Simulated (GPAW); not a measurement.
# How TePb absorbs and reflects light

Aim: the dielectric function of TePb, and the optical constants that follow from it.

Calculated with GPAW 26.7.0; DFT, LDA, plane-wave PAW (GPAW data sets), scalar-relativistic, RPA, optical limit.

## (1) Set-up

Symmetry: Fm-3m, No. 225, cubic system. The conventional cell has a = 6.462 Å, b = 6.462 Å, c = 6.462 Å, α = 90.00°, β = 90.00°, γ = 90.00°. Nearest to Pb lie 6 Te at 3.23 Å. Nearest to Te lie 6 Pb at 3.23 Å. Farther neighbours and most contacts between anions are not listed.

As a file:

```cif
data_structure
_symmetry_space_group_name_H-M 'P 1'
_symmetry_Int_Tables_number 1
_cell_length_a 4.5693
_cell_length_b 4.5693
_cell_length_c 4.5693
_cell_angle_alpha 60.000
_cell_angle_beta 60.000
_cell_angle_gamma 60.000
_cell_volume 67.46
loop_
_atom_site_label
_atom_site_type_symbol
_atom_site_fract_x
_atom_site_fract_y
_atom_site_fract_z
_atom_site_occupancy
Pb1 Pb 0.00000 0.00000 0.00000 1
Te2 Te 0.50000 0.50000 0.50000 1
```

## (2) Dielectric function, RPA

Local fields let the induced charge screen the field inside the cell, which as a rule lowers ε, most along directions where the density is uneven.

df.py

```python
from gpaw.response.df import DielectricFunction

df = DielectricFunction('full.gpw', frequencies={'type': 'nonlinear', 'domega0': 0.03, 'omega2': 8},
                        ecut=50,
                        eta=0.15,
                        nbands=42,
                        txt='df.txt')
for direction in ['x', 'z']:
    df.get_dielectric_function(xc='RPA', direction=direction, filename=f'df_{direction}.csv')
```

Command:

```sh
> OMP_NUM_THREADS=1 python df.py
```

Numbers of over 12 decimals in the logs are rounded to 6 here.

The log of the run:

```text
Using integrator: PointIntegrator
NonLinearFrequencyDescriptor(from 0.000 to 47.973 eV, 460 points)
Nonperiodic BCs:  [False False False]
Using integrator: PointIntegrator
NonLinearFrequencyDescriptor(from 0.000 to 47.973 eV, 460 points)
Nonperiodic BCs:  [False False False]

Calculating chi0 body with:
    Ground state adapter containing:
    Number of spins: 1
    Number of kpoints: 729
    Number of irreducible kpoints: 35
    Number of completely occupied states: 10
    Number of partially occupied states: 10

    Linear response parametrization:
    q_c: [0.0, 0.0, 0.0]
    Number of frequency points: 460
    Planewave cutoff: 50.0
    Number of bands: 42
    Number of planewaves: 59
    Broadening (eta): 0.15

Integrating chi0 body.

Symmetries of q_c:
    Direct symmetries (Uq -> q): 48
    Indirect symmetries (TUq -> q): 0
In total 48 allowed symmetries.

35 groups of equivalent kpoints. 95.198903% reduction.

Integral kind: spectral function

Calculating chi0 optical extensions with:
    Ground state adapter containing:
    Number of spins: 1
    Number of kpoints: 729
    Number of irreducible kpoints: 35
    Number of completely occupied states: 10
    Number of partially occupied states: 10

    Linear response parametrization:
    Number of frequency points: 460
    Planewave cutoff: 50.0
    Number of bands: 42
    Number of planewaves: 59
    Broadening (eta): 0.15
Integrating chi0 head and wings.

Symmetries of q_c:
    Direct symmetries (Uq -> q): 48
    Indirect symmetries (TUq -> q): 0
In total 48 allowed symmetries.

35 groups of equivalent kpoints. 95.198903% reduction.

Integral kind: spectral function wings
```

The job ended after 11 s (1 thread of Arm Neoverse V1, shared host; peak memory 0.3 GiB).

This step gave:

```
electronic dielectric constant ε∞, mean over x, y and z (by symmetry where fewer were run) : 29.13
main peak of Im epsilon, first axis                                                        : 1.820 eV
```

Some rows of df_x.csv (energy; Re and Im without local fields; Re and Im with them):

```text
0.000000, 31.448919, 0.000000, 29.126733, 0.000000
0.460735, 33.465694, 1.516251, 30.960013, 1.377626
0.943989, 41.651869, 6.211865, 38.322174, 5.614969
1.451455, 51.471338, 30.569475, 46.839730, 26.917386
1.984998, -6.424126, 57.621253, -3.140675, 54.086179
2.546682, -23.422630, 23.500404, -22.050622, 24.649452
3.138794, -11.776363, 9.881375, -11.653784, 10.001511
3.763875, -8.246332, 4.658375, -8.436651, 4.796427
4.424758, -4.297892, 2.968814, -4.721058, 2.929232
5.124608, -1.051019, 2.241869, -1.861066, 1.911290
5.866977, 0.088812, 3.826497, -0.572969, 2.781644
6.655862, -0.435832, 4.957946, -0.333605, 3.359563
7.495775, -2.719819, 3.254769, -1.991368, 3.047952
8.391833, -1.438436, 1.846311, -1.274035, 1.560580
9.349861, -1.207785, 1.501216, -1.045012, 1.182264
10.376517, -1.213863, 1.180791, -0.692017, 1.110435
11.479449, -0.733565, 0.815787, -0.437405, 0.780951
12.667487, -0.402575, 0.642466, -0.180411, 0.566151
13.950874, -0.147582, 0.401043, -0.028941, 0.374726
```

Values under the direct gap are tails of Lorentzian lines. Im ε, E ∥ x or z against photon energy; read off at these points:

| photon energy (eV) | Im ε, E ∥ x or z |
| --- | --- |
| 0.00 | 0 |
| 0.50 | 1.55 |
| 1.00 | 6.75 |
| 1.50 | 31.3 |
| 1.80 | 68.9 |
| 2.00 | 52.8 |
| 2.50 | 27.3 |
| 3.00 | 10.9 |
| 3.50 | 6.98 |
| 4.00 | 3.70 |
| 4.50 | 2.77 |
| 5.00 | 1.82 |
| 5.50 | 2.11 |
| 6.00 | 2.87 |
| 6.50 | 2.97 |
| 7.00 | 3.81 |
| 7.50 | 3.03 |
| 8.00 | 2.19 |
| 8.50 | 1.55 |
| 9.00 | 1.57 |
| 9.50 | 1.05 |
| 10.00 | 1.34 |
| 10.50 | 0.994 |
| 11.00 | 1.05 |
| 11.50 | 0.773 |
| 12.00 | 0.716 |
| 12.50 | 0.585 |
| 13.00 | 0.480 |
| 13.50 | 0.577 |

Table of Re ε, E ∥ x or z by photon energy:

| photon energy (eV) | Re ε, E ∥ x or z |
| --- | --- |
| 0.0 | 29.1 |
| 0.5 | 31.3 |
| 1.0 | 40.0 |
| 1.5 | 48.9 |
| 2.0 | -3.28 |
| 2.5 | -22.4 |
| 3.0 | -13.0 |
| 3.5 | -9.29 |
| 4.0 | -6.12 |
| 4.5 | -4.49 |
| 5.0 | -2.47 |
| 5.5 | -0.991 |
| 6.0 | -0.278 |
| 6.5 | -0.631 |
| 7.0 | -0.984 |
| 7.5 | -2.00 |
| 8.0 | -1.55 |
| 8.5 | -1.16 |
| 9.0 | -1.04 |
| 9.5 | -0.769 |
| 10.0 | -0.736 |
| 10.5 | -0.623 |
| 11.0 | -0.659 |
| 11.5 | -0.439 |
| 12.0 | -0.221 |
| 12.5 | -0.283 |
| 13.0 | -0.145 |
| 13.5 | -0.0346 |

Table of reflectivity at normal incidence, E ∥ x or z by photon energy; read off at these points:

photon energy (eV), reflectivity at normal incidence, E ∥ x or z (%) and a bar from the least value:
```
    0.000       47.2 ###############
    0.250       47.6 ###############
    0.500       48.6 ###############
    0.750       50.4 ################
    1.000       53.2 ##################
    1.250       57.1 ####################
    1.500       60.3 #####################
    1.750       66.9 #########################
    2.000       68.8 ##########################
    2.250       72.0 ###########################
    2.500       75.4 #############################
    2.702       77.3 ##############################
    2.750       77.2 ##############################
    3.000       72.9 ############################
    3.250       71.9 ###########################
    3.500       70.8 ###########################
    3.750       74.0 ############################
    4.000       70.0 ##########################
    4.250       68.3 #########################
    4.500       66.7 #########################
    4.750       64.8 ########################
    5.000       57.6 ####################
    5.250       43.3 #############
    5.500       34.1 ########
    5.750       27.1 ####
    6.000       26.0 ####
    6.250       30.8 ######
    6.500       29.6 ######
    6.750       29.9 ######
    7.000       34.0 ########
    7.250       39.3 ###########
    7.500       43.9 #############
    7.670       46.5 ##############
    7.750       45.9 ##############
    8.000       41.9 ############
    8.208       46.2 ##############
    8.250       46.0 ##############
    8.500       40.3 ###########
    8.750       35.9 #########
    9.000       37.9 ##########
    9.250       41.5 ############
    9.350       42.8 ############
    9.500       38.1 ##########
    9.750       28.0 #####
   10.000       33.5 ########
   10.250       34.1 ########
   10.500       34.9 ########
   10.750       28.1 #####
   11.000       35.1 #########
   11.177       38.0 ##########
   11.250       37.6 ##########
   11.500       33.2 ########
   11.750       30.9 ######
   12.000       26.0 ####
   12.250       27.1 ####
   12.500       31.7 #######
   12.750       26.2 ####
   13.000       28.0 #####
   13.250       18.3 
   13.500       20.4 #
   13.750       25.4 ####
```

Refractive index n and extinction k against photon energy:

| photon energy (eV) | n | k |
| --- | --- | --- |
| 0.0 | 5.40 | 0 |
| 0.5 | 5.60 | 0.139 |
| 1.0 | 6.35 | 0.532 |
| 1.5 | 7.31 | 2.14 |
| 2.0 | 4.98 | 5.30 |
| 2.5 | 2.54 | 5.37 |
| 3.0 | 1.40 | 3.87 |
| 3.5 | 1.08 | 3.23 |
| 4.0 | 0.718 | 2.58 |
| 4.5 | 0.626 | 2.21 |
| 5.0 | 0.546 | 1.66 |
| 5.5 | 0.818 | 1.29 |
| 6.0 | 1.14 | 1.26 |
| 6.5 | 1.10 | 1.35 |
| 7.0 | 1.22 | 1.57 |
| 7.5 | 0.903 | 1.68 |
| 8.0 | 0.753 | 1.45 |
| 8.5 | 0.623 | 1.24 |
| 9.0 | 0.648 | 1.21 |
| 9.5 | 0.517 | 1.02 |
| 10.0 | 0.629 | 1.06 |
| 10.5 | 0.524 | 0.948 |
| 11.0 | 0.537 | 0.974 |
| 11.5 | 0.474 | 0.815 |
| 12.0 | 0.514 | 0.696 |
| 12.5 | 0.428 | 0.683 |
| 13.0 | 0.422 | 0.568 |
| 13.5 | 0.521 | 0.553 |

The loss function −Im 1/ε at q → 0, E ∥ x or z has structure finer than the step of the table below, so its rows give means over 0.5 eV, whole bins alone (the curve runs from 0 to 14.0 eV). Peaks (eV: height): 13.08: 2.14.

Values under the direct gap are tails of Lorentzian lines. Table of loss function −Im 1/ε at q → 0, E ∥ x or z by energy loss; means over each step:

energy loss (eV), loss function −Im 1/ε at q → 0, E ∥ x or z and a bar:
```
      0.5       0.00 
      1.0       0.00 
      1.5       0.01 
      2.0       0.02 
      2.5       0.02 
      3.0       0.04 #
      3.5       0.05 #
      4.0       0.07 #
      4.5       0.10 ##
      5.0       0.21 ###
      5.5       0.37 ######
      6.0       0.33 #####
      6.5       0.30 #####
      7.0       0.25 ####
      7.5       0.24 ####
      8.0       0.30 #####
      8.5       0.41 #######
      9.0       0.44 #######
      9.5       0.60 ##########
     10.0       0.60 ##########
     10.5       0.73 ############
     11.0       0.72 ############
     11.5       1.00 ################
     12.0       1.23 ####################
     12.5       1.37 ######################
     13.0       1.86 ##############################
     13.5       1.77 #############################
```

From ε follow the optical constants at some laser and lamp lines:

| wavelength (nm) | n | k | R (%) | 1/α |
| --- | --- | --- | --- | --- |
| 1550 | 5.95 | 0.331 | 50.8 | 372 nm |
| 633 | 5.26 | 5.430 | 69.4 | 9.3 nm |
| 450 | 1.58 | 4.585 | 77.1 | 7.8 nm |
| 405 | 1.39 | 3.765 | 72.1 | 8.6 nm |
| 365 | 1.11 | 3.367 | 71.9 | 8.6 nm |
| 248 | 0.55 | 1.665 | 57.7 | 12 nm |
| 193 | 1.09 | 1.413 | 31.5 | 11 nm |

Below the direct gap, k and the depth come from the tails of the Lorentzian lines, not from transitions.

## (3) Outcome

```yaml
electronic_dielectric_constant_eps_infinity_mean_over_x_y_and_z_by_symmetry_where_fewer_were_run_rpa: 29.1
main_peak_of_im_epsilon_first_axis: 1.82 eV
```

What this shows: At this level (LDA, RPA) TePb has ε∞ = 29.1 and n = 5.95 at 1550 nm, and Im ε peaks at 1.8 eV. Local fields change the static value along x from 31.45 to 29.13 (-7 %). Excitons and phonon-assisted transitions are missing; LDA gaps are as a rule too small, which pulls the onset down and ε∞ up, while the missing spin-orbit coupling works the other way with such heavy atoms. Spin-orbit coupling is left out although heavy atoms are present. The sum runs over mesh points, so small or evenly spaced maxima can still be ripples of the mesh.

[Machine, clock and banner lines and Python warnings are left out of the logs.]

[Logs are printed without paths, hosts, clocks, repeated set-up lines and the standing remarks that a program may print on its own settings, such as how far it seeks lower states.]

[Hosts, paths, dates, database ids (printed as entryN), source tags and the programs' standing remarks are cut or masked in the printed files.]
